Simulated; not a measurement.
**SiS2 (layers cut from the bulk crystal): converging the G0W0 gap**

Aim: see how the G0W0 gap of SiS2 (layers cut from the bulk crystal) on PBE moves with empty bands and screening cutoff, and what each rung costs.

Program: an electronic-structure code. Level of theory: G0W0 on PBE, plane waves, PAW; PAW set soft_1. Results are calculated unless marked as measured.

Most raw output is cut from this account.

## 1. The structure

The cell holds 12 atoms: 8 S and 4 Si. Its edges and angles: a = 7.683 Å, b = 5.859 Å, c = 29.500 Å, α = 90.0°, β = 90.0°, γ = 90.0°. It derives from SiS2. Vacuum lies along c.

The structure was relaxed with PBE-D3(BJ). The runs that relaxed it are not among those shown. The Coulomb interaction is cut off across the vacuum.

## 2. 149 empty bands, screening to 13.5 eV

Now the one-shot GW correction: screening in the RPA, then the self-energy of the levels asked for. This step takes PAW set soft_1 files.

The input, input.yaml:

```yaml
crystal:
  lattice:
    - [7.6832864117, 0.0, 0.0]
    - [0.0, 5.8594174778, 0.0]
    - [0.0, 0.0, 29.5]
  atoms:
    - { symbol: S, position: [0.6381132461, 0.0111577225, 0.4465568586] }
    - { symbol: S, position: [0.8618867539, 0.5111577225, 0.4465568586] }
    - { symbol: S, position: [0.1117276746, 0.9868682751, 0.4538040916] }
    - { symbol: S, position: [0.3882723254, 0.4868682751, 0.4538040916] }
    - { symbol: Si, position: [0.864250612, 0.8502751784, 0.4741294159] }
    - { symbol: Si, position: [0.635749388, 0.3502751784, 0.4741294159] }
    - { symbol: Si, position: [0.364250612, 0.5209850416, 0.5258705841] }
    - { symbol: Si, position: [0.135749388, 0.0209850416, 0.5258705841] }
    - { symbol: S, position: [0.8882723254, 0.8843919449, 0.5461959084] }
    - { symbol: S, position: [0.6117276746, 0.3843919449, 0.5461959084] }
    - { symbol: S, position: [0.1381132461, 0.3601024975, 0.5534431414] }
    - { symbol: S, position: [0.3618867539, 0.8601024975, 0.5534431414] }
  periodic: [true, true, false]
kpoints:
  mp_grid: { grid: [2, 2, 1] }
hamiltonian:
  xc: pbe
  pseudopotentials: { kind: paw, paw: { folder: soft_1 } }
scf:
  occupations: { method: fixed }
gw:
  n_empty_bands: 149
  ecut_chi: 13.5
  qp_bands: [v4, c4]
  qp_kpoints: band_edges
  screening: { model: contour_deformation }
```

Launch:

```console
dft run input.yaml --threads 4 --pin off --max-ram 17510MiB --backend cpu --events-out ev --progress --plain --runs-dir out
```

It took 52 s on 4 threads of Arm Neoverse V1, shared host; peak memory 2.7 GiB; 3.4 min of CPU time.

Numbers from this step:

```
bands summed                                 : 181
plane waves in the screening matrix          : 147
q-points in the mesh                         : 4
G0W0 gap on the mesh                         : 5.631 eV
k of the valence top                         : -0.5, -0.5, 0
k of the conduction bottom                   : 0, -0.5, 0
starting gap on the mesh                     : 3.344 eV
Z at the valence top                         : 0.7942
Z at the conduction bottom                   : 0.8173
least direct G0W0 gap on the computed points : 5.778 eV
```

The gap on the mesh goes from 3.34 eV to 5.63 eV, a correction of +2.29 eV. Between the two edge states, bare exchange in place of the xc potential would open the gap by 7.70 eV, and correlation takes back 5.41 eV.

## 3. 423 empty bands, screening to 27 eV

Another rung: the empty bands reach about as high as the screening cutoff, so the two stay in balance.

Edit input.yaml of step 2 so:

```diff
@@ -27,4 +27,4 @@
 gw:
-  n_empty_bands: 149
-  ecut_chi: 13.5
+  n_empty_bands: 423
+  ecut_chi: 27.0
   qp_bands: [v4, c4]
```

Wall time 2.6 min (4 threads); peak memory 6.6 GiB.

Numbers from this step:

| Item | Value |
| --- | --- |
| bands summed | 455 |
| plane waves in the screening matrix | 407 |
| q-points in the mesh | 4 |
| G0W0 gap on the mesh | 5.446 eV |
| k of the valence top | -0.5, -0.5, 0 |
| k of the conduction bottom | 0, -0.5, 0 |
| starting gap on the mesh | 3.344 eV |
| Z at the valence top | 0.7780 |
| Z at the conduction bottom | 0.8066 |
| least direct G0W0 gap on the computed points | 5.599 eV |

Against the run with 2×2×1 mesh, 149 empty bands, screening to 13.5 eV, PAW set soft_1 files, the gap moves by −0.18 eV.

## 4. 910 empty bands, screening to 45 eV

Edit input.yaml of step 3 so:

```diff
@@ -26,5 +26,6 @@
   occupations: { method: fixed }
+  convergence: { dr2_threshold: 1.0e-10 }
 gw:
-  n_empty_bands: 423
-  ecut_chi: 27.0
+  n_empty_bands: 910
+  ecut_chi: 45.0
   qp_bands: [v4, c4]
```

Wall time 9.9 min (4 threads); peak memory 12 GiB.

This step gave:

```yaml
bands_summed: 942
plane_waves_in_the_screening_matrix: 923
g0w0_gap_on_the_mesh: 5.436 eV
k_of_the_valence_top: -0.5, -0.5, 0
k_of_the_conduction_bottom: 0, -0.5, 0
starting_gap_on_the_mesh: 3.344 eV
least_direct_g0w0_gap_on_the_computed_points: 5.590 eV
```

Against the run with 2×2×1 mesh, 423 empty bands, screening to 27 eV, PAW set soft_1 files, the gap moves by −0.010 eV.

## 5. Changing the k mesh: 4×4×1 mesh, 423 empty bands, screening to 27 eV, PAW set soft_1 files

A second mesh at equal bands and cutoff isolates the sampling error. Bands and cutoff differ from the step before, so it is read against an earlier run that matches them.

Edit input.yaml of step 4 so:

```diff
@@ -20,3 +20,3 @@
 kpoints:
-  mp_grid: { grid: [2, 2, 1] }
+  mp_grid: { grid: [4, 4, 1] }
 hamiltonian:
@@ -26,6 +26,5 @@
   occupations: { method: fixed }
-  convergence: { dr2_threshold: 1.0e-10 }
 gw:
-  n_empty_bands: 910
-  ecut_chi: 45.0
+  n_empty_bands: 423
+  ecut_chi: 27.0
   qp_bands: [v4, c4]
```

Wall time 7.9 min (4 threads); peak memory 6.9 GiB; 31 min of CPU time.

Numbers from this step:

* bands summed: 455
* plane waves in the screening matrix: 407
* G0W0 gap on the mesh: 5.491 eV
* k of the valence top: -0.5, 0.25, 0
* k of the conduction bottom: 0, -0.5, 0
* starting gap on the mesh: 3.346 eV
* least direct G0W0 gap on the computed points: 5.650 eV

Against the run with 2×2×1 mesh, 423 empty bands, screening to 27 eV, PAW set soft_1 files, the gap moves by +0.04 eV. A band edge is found at another k point on this mesh.

## 6. Side by side

Times are wall times on 4 threads of Arm Neoverse V1, shared host, good to a factor of about two.

| mesh | files | frequency | bands summed | cutoff (eV) | start (eV) | G0W0 (eV) | time | host memory (GiB) |
| --- | --- | --- | --- | --- | --- | --- | --- | --- |
| 2×2×1 | PAW set soft_1 | contour deformation | 181 | 13.5 | 3.344 | 5.631 | 52 s | 2.7 |
| 2×2×1 | PAW set soft_1 | contour deformation | 455 | 27 | 3.344 | 5.446 | 2.6 min | 6.6 |
| 2×2×1 | PAW set soft_1 | contour deformation | 942 | 45 | 3.344 | 5.436 | 9.9 min | 12 |
| 4×4×1 | PAW set soft_1 | contour deformation | 455 | 27 | 3.346 | 5.491 | 7.9 min | 6.9 |

How the two edges are built up, in eV (the quasiparticle level is the starting level plus Σx plus Σc less Vxc):

```csv
run,edge,start,Σx,Σc,Vxc,Z,QP
181 bands,valence top,-6.52,-17.99,2.60,-14.82,0.79,-7.09
181 bands,conduction bottom,-3.18,-7.48,-2.81,-12.00,0.82,-1.46
455 bands,valence top,-6.52,-17.99,2.50,-14.82,0.78,-7.20
455 bands,conduction bottom,-3.18,-7.48,-3.10,-12.00,0.81,-1.75
942 bands,valence top,-6.52,-17.99,2.31,-14.82,0.77,-7.38
942 bands,conduction bottom,-3.18,-7.48,-3.29,-12.00,0.80,-1.95
```

## 7. Outcome

```
181 bands, 13.5 eV                  : 5.631 eV
455 bands, 27 eV                    : 5.446 eV
942 bands, 45 eV                    : 5.436 eV
estimated limit in bands and cutoff : 5.43 eV
mesh and start                      : 2×2×1, PBE
```

In words: A line in one over the bands through the two highest rungs gives 5.43 eV, −0.01 eV from the top rung; the pair below gives 5.32 eV, so the series converges faster than that law. The rungs stand 0.20 eV (181 bands), 0.02 eV (455 bands) and 0.01 eV (942 bands) from it. From 181 to 942 bands the gap moves by −0.19 eV while the time grows 11-fold. Σc changes by −0.29 eV at the valence top and −0.49 eV at the conduction bottom, so the levels themselves move more than the gap between them. On the 4×4×1 mesh in place of 2×2×1 the gap differs by +0.04 eV, of which +0.002 eV is already in the start. The cheapest rung within 0.1 eV of this estimate is that with 455 bands (2.6 min). The 2×2×1 mesh misses a band edge: over a band path and its finer mesh (run apart) the PBE gap is 3.29 eV, so the G0W0 gap over the zone may lie about 0.06 eV below its value on the mesh. Mesh or cutoff lie under what a gap needs, so these runs test behaviour and cost; their gaps are not to be quoted. The mesh in the plane is coarse for a sheet; gap and any exciton binding can still move on denser ones.

[Paths, hosts, dates, memory and timing lines, banners, echoed tables and standing remarks are left out of the program output.]

[Logs are printed without paths, hosts, clocks, repeated set-up lines and the standing remarks that a program may print on its own settings, such as how far it seeks lower states.]

[Runs of the session that timed out or met a known fault of the program may be left out.]

[Cells called generated may have been cut or substituted from an entry of the Crystallography Open Database or the Materials Project.]

[Hosts, paths, dates, database ids (printed as entryN), source tags and the programs' standing remarks are cut or masked in the printed files.]
